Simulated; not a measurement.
## SrTiO3 (Tausonite): G0W0 levels on several kinds of atomic data

Wanted: the error that frozen cores and pseudisation leave in GW for SrTiO3 (Tausonite).

Method: G0W0 on PBE, plane waves, several kinds of atomic data.

### Step 1. Starting point

It takes space group Pm-3m (No. 221, cubic). The conventional cell has a = 3.905 Å, b = 3.905 Å, c = 3.905 Å, α = 90.00°, β = 90.00°, γ = 90.00°. Sr has 12 O at 2.76 Å nearest. Nearest to Ti lie 6 O at 1.95 Å. O has 2 Ti at 1.95 Å and 4 Sr at 2.76 Å nearest. Farther neighbours and most contacts between anions are not listed.

The cell and positions come from the Crystallography Open Database and are kept as given unless a step says otherwise.

### Step 2. PAW set soft_1 data

G0W0 replaces the xc potential by the self-energy, built once from these orbitals. Only a window of levels is corrected, while the sums run over the empty bands that the input names. This step takes PAW set soft_1 files.

This step: G0W0 on PBE, plane waves, PAW; PAW set soft_1.

input.yaml reads:

```yaml
crystal:
  lattice:
    - [3.90528, 0.0, 0.0]
    - [0.0, 3.90528, 0.0]
    - [0.0, 0.0, 3.90528]
  atoms:
    - { symbol: Sr, position: [0.5, 0.5, 0.5] }
    - { symbol: Ti, position: [0.0, 0.0, 0.0] }
    - { symbol: O, position: [0.5, 0.0, 0.0] }
    - { symbol: O, position: [0.0, 0.5, 0.0] }
    - { symbol: O, position: [0.0, 0.0, 0.5] }
kpoints:
  mp_grid: { grid: [4, 4, 4] }
hamiltonian:
  xc: pbe
  pseudopotentials: { kind: paw, paw: { folder: soft_1 } }
scf:
  occupations: { method: fixed }
gw:
  n_empty_bands: 248
  ecut_chi: 150.0
  qp_bands: [v6, c3]
  qp_kpoints: [[0, 0, 0]]
  screening: { model: contour_deformation }
```

Command:

```bash
> dft run input.yaml --threads 3 --pin off --max-ram 92160MiB --backend cuda --events-out ev --progress --plain --runs-dir out --devices 1 --max-vram 13GiB
```

Numbers of over 12 decimals in the logs are rounded to 6 here.

What it wrote:

```text
GPUs: using 1 of 1 available (devices: 1).
Engine: dft, x86_64-unknown-linux-gnu
Pseudopotentials: kind: paw
Pseudopotential: Sr, paw, valence charge 10, recommended cutoff 420 eV (normal), soft_1/Sr.paw
Pseudopotential: Ti, paw, valence charge 12, recommended cutoff 420 eV (normal), soft_1/Ti.paw
Pseudopotential: O, paw, valence charge 6, recommended cutoff 420 eV (normal), soft_1/O.paw
Functional definition: PBE
  parameter kappa = 0.804
  parameter beta = 0.066725
  exchange = pbe_x(kappa = kappa, mu = beta*pi^2/3)
  correlation = pbe_c(beta = beta)
device memory: the entry about to start is reckoned to put 0.6 GiB on a device that reports 41.0 GiB free (of which the cap on the GPU budget leaves the run 13.0 GiB)
GPU FFT provider: cuFFT
GPU libraries: cuBLAS 13.8.2, cuFFT 12.4.0, cuSOLVER 12.3.4
Crystal: 5 atoms, lattice volume = 59.560 Å³
Basis set: ecut = 420 eV, 1189 PW (Γ)
Bands: 25, of which v1, the nominal top of the filled ones, is band 20 counted from 1 (19 counted from 0)
Symmetry: 48 space group operations
Space group: Pm-3m (ITA 221), of the structure as read, at distance tolerance 3.9e-5 Å
k-points: 10 of 64
Non-local potential: Sr, projectors of the file, l = 0: 3, l = 1: 2, l = 2: 2
Non-local potential: Ti, projectors of the file, l = 0: 3, l = 1: 2, l = 2: 3, l = 3: 1
Non-local potential: O, projectors of the file, l = 0: 2, l = 1: 2, l = 2: 1
PAW form: soft (Blöchl's): semilocal exchange-correlation on the pseudo side does not see the compensation charge
PAW one-centre angular grid: Sr, 110 points (default); XC on 64 Gauss nodes
PAW one-centre angular grid: Ti, 590 points (default); XC on 64 Gauss nodes
PAW one-centre angular grid: O, 110 points (default); XC on 64 Gauss nodes
Initial density: superposition of atomic densities (chi_scale 0.1, normalization cell, long waves kept (reshape's long-wave potential 0.00 eV rms))
Initial wavefunctions: pseudopotential atomic-orbital guess
GPU buffer pool allocated for 19683 grid points (all kernels)
GPU transforms: local potential and band sums: pruned to the plane-wave sphere, on 25×27×27
Functional: x = pbe(κ = 0.804, μ = 0.219515), c = pbe(β = 0.066725)
SCF iter   1: F=—  HF=-7754.623308 eV  |F-HF|=—  |Δ(HF+E_count)|=         —  Δρ=4.99e-2  dr2=1.45e0  ethr=3.10e-3  ⟨swp⟩=4.2  Hψ=1029  notcnv=0  defer=22
preconditioner: auto → Resta (q_TF=auto, 2.553 Å⁻¹)  ε∞=5.2  [insulator: Δε(μ)=2.219 eV  Ē_g=12.922 eV  n_scr=18 (ndim 8)  ℏωp=26.4 eV  f_vac=0.000  ε∞_Penn≈5.2]
SCF iter   2: F=—  HF=-7754.485718 eV  |F-HF|=—  |Δ(HF+E_count)|=   1.38e-1  Δρ=2.74e-2  dr2=3.85e-1  ethr=3.10e-3  ⟨swp⟩=2.0  Hψ=369  notcnv=0  defer=15
SCF iter   3: F=—  HF=-7754.490329 eV  |F-HF|=—  |Δ(HF+E_count)|=   4.61e-3  Δρ=1.62e-2  dr2=1.58e-1  ethr=9.63e-4  ⟨swp⟩=2.1  Hψ=462  notcnv=0  defer=20
SCF iter   4: F=—  HF=-7754.475410 eV  |F-HF|=—  |Δ(HF+E_count)|=   1.49e-2  Δρ=5.42e-3  dr2=1.21e-2  ethr=3.96e-4  ⟨swp⟩=2.3  Hψ=382  notcnv=0  defer=20
SCF iter   5: F=—  HF=-7754.479453 eV  |F-HF|=—  |Δ(HF+E_count)|=   4.04e-3  Δρ=1.42e-3  dr2=8.53e-4  ethr=3.02e-5  ⟨swp⟩=2.6  Hψ=471  notcnv=0  defer=24
SCF iter   6: F=—  HF=-7754.480148 eV  |F-HF|=—  |Δ(HF+E_count)|=   6.95e-4  Δρ=2.71e-4  dr2=3.94e-5  ethr=2.13e-6  ⟨swp⟩=2.5  Hψ=434  notcnv=0  defer=25
SCF iter   7: F=—  HF=-7754.480216 eV  |F-HF|=—  |Δ(HF+E_count)|=   6.84e-5  Δρ=8.87e-5  dr2=5.66e-6  ethr=9.86e-8  ⟨swp⟩=2.0  Hψ=387  notcnv=0  defer=15
SCF iter   8: F=—  HF=-7754.480217 eV  |F-HF|=—  |Δ(HF+E_count)|=   1.35e-6  Δρ=1.93e-5  dr2=2.26e-7  ethr=1.41e-8  ⟨swp⟩=2.5  Hψ=389  notcnv=0  defer=15
SCF iter   9: F=-7754.480217 eV  HF=-7754.480217 eV  |F-HF|=2.20e-9  |Δ(HF+E_count)|=   4.55e-8  Δρ=2.30e-6  dr2=3.09e-9  ethr=2.50e-10  ⟨swp⟩=9.4  Hψ=984  notcnv=0
SCF 1 converged in 9 iterations: F = -7754.480217 eV  dr2 = 3.09e-9
[...]
device memory: the entry about to start is reckoned to put 0.7 GiB on a device that reports 40.8 GiB free (of which the cap on the GPU budget leaves the run 13.0 GiB)
NSCF: frozen V_eff on 10 k-points, pencils in batches of 32, up to order 100
[...]
device memory: the entry about to start is reckoned to put 3.6 GiB on a device that reports 51.4 GiB free (of which the cap on the GPU budget leaves the run 13.0 GiB)
NSCF: frozen V_eff on 10 k-points
G₀W₀ screening: q 1/10
[... further progress lines ...]
SCF converged after 9 iterations
Free energy (F): -7754.480217 eV
Harris-Foulkes:  -7754.480217 eV  (|F-HF|=2.20e-9)
Internal energy: -7754.480217 eV  (E = F + TS)
E sigma→0 (E₀):  -7754.480217 eV
Fermi energy:    9.965625 eV
--- Per-component energies (eV) ---
  E_band       = -206.063134
  E_kinetic    = 1022.195433
  E_local      = -2455.870121  (includes V_loc(G=0)·N_el)
  E_nonlocal   = 447.031024
  E_hartree    = 851.731704
  E_xc         = -510.500355
  E_vxc        = -580.830245  (∫ρ·V_xc dr)
  E_paw        = -4217.975206  (= ΣΔE_a)
  E_vpaw       = -342.054259  (= ΣTr[D̂ρ^β])
  E_aug_tail   = 0.002245  (compensation charges beyond the density's cutoff)
  E_ewald      = -2891.094941
  E_smearing   = -0.000000  (= −TS)
  E_closure    = -0.000000  (closes the sum)
  Σ components = -7754.480217   (vs F -7754.480217, Δ=0.00e0)
--- Band table (eV; the first three rows and the last of 10) ---
  k-point 0: bands = [... 16 lower, 8.7976, 9.6269, 9.6269, 9.6269, 11.8380, 11.8380, 11.8380, 14.2923, ... 1 higher]
  k-point 1: bands = [... 16 lower, 8.3073, 8.3641, 9.3844, 9.3844, 11.9183, 12.8943, 12.8943, 14.3013, ... 1 higher]
  k-point 2: bands = [... 16 lower, 7.6173, 7.9967, 9.2503, 9.2503, 12.0026, 13.7559, 13.7559, 14.3067, ... 1 higher]
  k-point 9: bands = [... 16 lower, 6.2415, 9.9656, 9.9656, 9.9656, 14.4354, 14.4354, 14.4354, 16.9445, ... 1 higher]
--- G₀W₀: contour deformation, 7 samples at zero and on the imaginary axis and 1 off it, 64 q-points, 248 empty bands' worth ---
  eigenvalues of the whole cell's RPA ε∞ on this k-mesh (on a slab, of 1 + 4πα/V) = 6.5417, 6.5417, 6.5417; static W/v taken at q = 0 is 0.152866
  bands read: the sum over 268 bands ends inside a degenerate multiplet in 2 slots, whose members it reads at an even weight; the widest, k=9: bands 268 to 270 (counted from 1) at 1/3 each
    ik  band        ε_KS         Σx   Σc(E_QP)       V_xc       Z   E_QP_lin       E_QP  E_QP is
     0    15      8.7976   -24.9744     4.7995   -19.6945  0.7037     8.3108     8.3172  root
     0    16      8.7976   -24.9744     4.7995   -19.6945  0.7037     8.3108     8.3172  root
     0    17      8.7976   -24.9744     4.7995   -19.6945  0.7037     8.3108     8.3172  root
     0    18      9.6269   -26.3914     4.4803   -21.5155  0.7250     9.2281     9.2313  root
     0    19      9.6269   -26.3914     4.4803   -21.5155  0.7250     9.2281     9.2313  root
     0    20      9.6269   -26.3914     4.4803   -21.5155  0.7250     9.2281     9.2313  root
     0    21     11.8380   -12.6250    -6.5376   -20.3031  0.7368    13.0070    12.9785  root
     0    22     11.8380   -12.6250    -6.5376   -20.3031  0.7368    13.0070    12.9785  root
     0    23     11.8380   -12.6250    -6.5376   -20.3031  0.7368    13.0070    12.9785  root
```

Run time: 9.8 s. Hardware: 1 × NVIDIA H100 80GB HBM3 (shared by 6 runs) with 3 threads of AMD EPYC 7R13 (Zen 3), shared host; peak memory 1.1 GiB; 12 s of CPU time.

Numbers from this step:

```
bands summed                                 : 268
RPA ε∞ on this mesh (eigenvalues)            : 6.542, 6.542, 6.542
plane waves in the screening matrix          : 251
q-points in the mesh                         : 64
least direct G0W0 gap on the computed points : 3.747 eV
```

### Step 3. Hard PAW data

This step: G0W0 on PBE, plane waves, PAW.

input.yaml, as its differences from that of step 2:

```diff
@@ -15,3 +15,3 @@
   xc: pbe
-  pseudopotentials: { kind: paw, paw: { folder: soft_1 } }
+  pseudopotentials: { kind: paw, source: dft }
 scf:
```

What it wrote:

```text
GPUs: using 1 of 1 available (devices: 1).
[...]
GPU FFT provider: cuFFT
GPU libraries: cuBLAS 13.8.2, cuFFT 12.4.0, cuSOLVER 12.3.4
Crystal: 5 atoms, lattice volume = 59.560 Å³
Basis set: ecut = 930 eV, 3887 PW (Γ)
Bands: 25, of which v1, the nominal top of the filled ones, is band 20 counted from 1 (19 counted from 0)
[... 1 set-up line left out ...]
[...]
k-points: 10 of 64
[...]
GPU buffer pool allocated for 91125 grid points (all kernels)
[...]
SCF iter   1: F=—  HF=-7757.085053 eV  |F-HF|=—  |Δ(HF+E_count)|=         —  Δρ=8.97e-2  dr2=7.04e0  ethr=3.10e-3  ⟨swp⟩=4.4  Hψ=991  notcnv=0  defer=18
[...]
SCF iter  10: F=-7755.093056 eV  HF=-7755.093056 eV  |F-HF|=3.02e-9  |Δ(HF+E_count)|=   4.13e-8  Δρ=2.56e-6  dr2=4.16e-9  ethr=2.50e-10  ⟨swp⟩=8.1  Hψ=938  notcnv=0
SCF 1 converged in 10 iterations: F = -7755.093056 eV  dr2 = 4.16e-9
[...]
NSCF: frozen V_eff on 10 k-points, pencils in batches of 32, up to order 100
[...]
NSCF: frozen V_eff on 10 k-points
G₀W₀ screening: q 1/10
[... further progress lines ...]
SCF converged after 10 iterations
Free energy (F): -7755.093056 eV
[...]
Internal energy: -7755.093056 eV  (E = F + TS)
E sigma→0 (E₀):  -7755.093056 eV
Fermi energy:    9.980848 eV
[...]
--- Band table (eV; the first three rows and the last of 10) ---
  k-point 0: bands = [... 16 lower, 8.8079, 9.6331, 9.6331, 9.6331, 11.8425, 11.8425, 11.8425, 14.2993, ... 1 higher]
  k-point 1: bands = [... 16 lower, 8.3164, 8.3740, 9.3916, 9.3916, 11.9229, 12.9018, 12.9018, 14.3084, ... 1 higher]
  k-point 2: bands = [... 16 lower, 7.6298, 8.0063, 9.2580, 9.2580, 12.0074, 13.7671, 13.7671, 14.3139, ... 1 higher]
  k-point 9: bands = [... 16 lower, 6.2544, 9.9808, 9.9808, 9.9808, 14.4495, 14.4495, 14.4495, 16.9528, ... 1 higher]
[...]
0    15      8.8079   -24.9699     4.7730   -19.6871  0.7035     8.2908     8.2981  root
     0    16      8.8079   -24.9699     4.7730   -19.6871  0.7035     8.2908     8.2981  root
     0    17      8.8079   -24.9699     4.7730   -19.6871  0.7035     8.2908     8.2981  root
     0    18      9.6331   -26.3824     4.4487   -21.5049  0.7247     9.2006     9.2043  root
     0    19      9.6331   -26.3824     4.4487   -21.5049  0.7247     9.2006     9.2043  root
     0    20      9.6331   -26.3824     4.4487   -21.5049  0.7247     9.2006     9.2043  root
     0    21     11.8425   -12.6133    -6.5545   -20.2866  0.7369    12.9885    12.9613  root
     0    22     11.8425   -12.6133    -6.5545   -20.2866  0.7369    12.9885    12.9613  root
     0    23     11.8425   -12.6133    -6.5545   -20.2866  0.7369    12.9885    12.9613  root
```

Wall time 9.9 s (1 × NVIDIA H100 80GB HBM3 (shared by 6 runs) with 3 threads); peak memory 1.3 GiB.

Numbers from this step:

```yaml
bands_summed: 268
rpa_eps_infinity_on_this_mesh_eigenvalues: 6.549, 6.549, 6.549
plane_waves_in_the_screening_matrix: 251
q_points_in_the_mesh: 64
least_direct_g0w0_gap_on_the_computed_points: 3.757 eV
```

### Step 4. Norm-conserving data

This step: G0W0 on PBE, plane waves, norm-conserving pseudopotentials.

input.yaml, as its differences from that of step 3:

```diff
@@ -15,3 +15,3 @@
   xc: pbe
-  pseudopotentials: { kind: paw, source: dft }
+  pseudopotentials: { kind: nc }
 scf:
```

What it wrote:

```text
GPUs: using 1 of 1 available (devices: 1).
[...]
GPU FFT provider: cuFFT
GPU libraries: cuBLAS 13.8.2, cuFFT 12.4.0, cuSOLVER 12.3.4
Crystal: 5 atoms, lattice volume = 59.560 Å³
Basis set: ecut = 1240 eV, 5887 PW (Γ)
Bands: 25, of which v1, the nominal top of the filled ones, is band 20 counted from 1 (19 counted from 0)
[... 1 set-up line left out ...]
[...]
k-points: 10 of 64
[...]
0    18      9.6837   -26.4043     4.4602   -21.5134  0.7249     9.2493     9.2531  root
     0    19      9.6837   -26.4043     4.4602   -21.5134  0.7249     9.2493     9.2531  root
     0    20      9.6837   -26.4043     4.4602   -21.5134  0.7249     9.2493     9.2531  root
     0    21     11.9028   -12.5846    -6.5398   -20.2541  0.7373    13.0603    13.0325  root
     0    22     11.9028   -12.5846    -6.5398   -20.2541  0.7373    13.0603    13.0325  root
     0    23     11.9028   -12.5846    -6.5398   -20.2541  0.7373    13.0603    13.0325  root
[key lines of the parts left out:]
SCF converged after 8 iterations
Free energy (F): -3950.873871 eV
Fermi energy:    10.034209 eV
```

Elapsed: 13 s, on 1 × NVIDIA H100 80GB HBM3 (shared by 6 runs) with 3 threads; peak memory 1.4 GiB.

This step gave:

* bands summed: 268
* RPA ε∞ on this mesh (eigenvalues): 6.522, 6.522, 6.522
* plane waves in the screening matrix: 251
* least direct G0W0 gap on the computed points: 3.779 eV

### Step 5. All-electron data

This step: G0W0 on PBE, plane waves, all-electron datasets made for the crystal.

input.yaml, as its differences from that of step 4:

```diff
@@ -15,3 +15,3 @@
   xc: pbe
-  pseudopotentials: { kind: nc }
+  pseudopotentials: { kind: all_electron }
 scf:
```

What it wrote:

```text
GPUs: using 1 of 1 available (devices: 1).
[...]
GPU FFT provider: cuFFT
GPU libraries: cuBLAS 13.8.2, cuFFT 12.4.0, cuSOLVER 12.3.4
Crystal: 5 atoms, lattice volume = 59.560 Å³
Basis set: ecut = 2805 eV, 20005 PW (Γ), exchange–correlation on 144×144×144 points (8 copies of the dense FFT grid, shifted against one another)
Bands: 51, of which v1, the nominal top of the filled ones, is band 42 counted from 1 (41 counted from 0)
[...]
0    40     11.9451   -26.3799     4.4485   -21.5051  0.7248    11.5150    11.5188  root
     0    41     11.9451   -26.3799     4.4485   -21.5051  0.7248    11.5150    11.5188  root
     0    42     11.9451   -26.3799     4.4485   -21.5051  0.7248    11.5150    11.5188  root
     0    43     14.1543   -12.6127    -6.5640   -20.2908  0.7370    15.2954    15.2685  root
     0    44     14.1543   -12.6127    -6.5640   -20.2908  0.7370    15.2954    15.2685  root
     0    45     14.1543   -12.6127    -6.5640   -20.2908  0.7370    15.2954    15.2685  root
[key lines of the parts left out:]
SCF converged after 10 iterations
Free energy (F): -115905.826272 eV
Fermi energy:    12.292938 eV
```

Wall time 35 s (1 × NVIDIA H100 80GB HBM3 (shared by 6 runs) with 3 threads); peak memory 2.9 GiB.

This step gave:

```yaml
bands_summed: 290
rpa_eps_infinity_on_this_mesh_eigenvalues: 6.549, 6.549, 6.549
plane_waves_in_the_screening_matrix: 251
least_direct_g0w0_gap_on_the_computed_points: 3.750 eV
```

### Step 6. The levels at Γ

PBE levels at Γ, in eV from the top filled level at Γ, which need not be the valence top:

| band | PAW set soft_1 | hard PAW | norm-conserving | all-electron |
| --- | --- | --- | --- | --- |
| v6 | -0.829 | -0.825 | -0.821 | -0.825 |
| v5 | -0.829 | -0.825 | -0.821 | -0.825 |
| v4 | -0.829 | -0.825 | -0.821 | -0.825 |
| v3 | 0.000 | 0.000 | 0.000 | 0.000 |
| v2 | 0.000 | 0.000 | 0.000 | 0.000 |
| v1 | 0.000 | 0.000 | 0.000 | 0.000 |
| c1 | 2.211 | 2.209 | 2.219 | 2.209 |
| c2 | 2.211 | 2.209 | 2.219 | 2.209 |
| c3 | 2.211 | 2.209 | 2.219 | 2.209 |

G0W0 levels at Γ, in eV from the top filled level at Γ, which need not be the valence top:

| band | PAW set soft_1 | hard PAW | norm-conserving | all-electron |
| --- | --- | --- | --- | --- |
| v6 | -0.914 | -0.906 | -0.901 | -0.908 |
| v5 | -0.914 | -0.906 | -0.901 | -0.908 |
| v4 | -0.914 | -0.906 | -0.901 | -0.908 |
| v3 | 0.000 | 0.000 | 0.000 | 0.000 |
| v2 | 0.000 | 0.000 | 0.000 | 0.000 |
| v1 | 0.000 | 0.000 | 0.000 | 0.000 |
| c1 | 3.747 | 3.757 | 3.779 | 3.750 |
| c2 | 3.747 | 3.757 | 3.779 | 3.750 |
| c3 | 3.747 | 3.757 | 3.779 | 3.750 |

Times are wall times on 1 × NVIDIA H100 80GB HBM3 (shared by 6 runs) with 3 threads of AMD EPYC 7R13 (Zen 3), shared host, good to a factor of about two.

| data | cutoff (eV) | plane waves | electrons | time | host memory (GiB) |
| --- | --- | --- | --- | --- | --- |
| PAW set soft_1 | 420 | 1189 | 40.0 | 9.8 s | 1.1 |
| hard PAW | 930 | 3887 | 40.0 | 9.9 s | 1.3 |
| norm-conserving | 1240 | 5887 | 40.0 | 13 s | 1.4 |
| all-electron | 2805 | 20005 | 84.0 | 35 s | 2.9 |

### Step 7. Outcome

| Property | Result |
| --- | --- |
| PAW set soft_1 | direct gap at Γ 3.75 eV (start 2.21 eV) |
| hard PAW | direct gap at Γ 3.76 eV (start 2.21 eV) |
| norm-conserving | direct gap at Γ 3.78 eV (start 2.22 eV) |
| all-electron | direct gap at Γ 3.75 eV (start 2.21 eV) |
| settings | 4×4×4 mesh, 248 empty bands, screening to 150 eV |

In words: Against the all-electron run, the direct G0W0 gap at Γ differs by −0.002 eV (PAW set soft_1), +0.01 eV (hard PAW) and +0.03 eV (norm-conserving), and the starting gap by +0.002, +0.0002 and +0.01 eV. The largest difference in any level is +0.03 eV, for c1 on norm-conserving data. All runs share mesh, empty bands and screening cutoff, which are modest; harder data converge more slowly in bands, so part of the differences is basis error. This is the ideal cubic cell; many perovskites, halides above all, are cubic only on average, and local tilts or off-centring can widen the gap. The many-body steps are scalar-relativistic: spin-orbit coupling is not in them.

[Paths, hosts, dates, memory and timing lines, banners, echoed tables and standing remarks are left out of the program output.]

[Logs are printed without paths, hosts, clocks, repeated set-up lines and the standing remarks that a program may print on its own settings, such as how far it seeks lower states.]

[Runs of the session that timed out or met a known fault of the program may be left out.]

[Cells called generated may have been cut or substituted from an entry of the Crystallography Open Database or the Materials Project.]

[Hosts, paths, dates, database ids (printed as entryN), source tags and the programs' standing remarks are cut or masked in the printed files.]
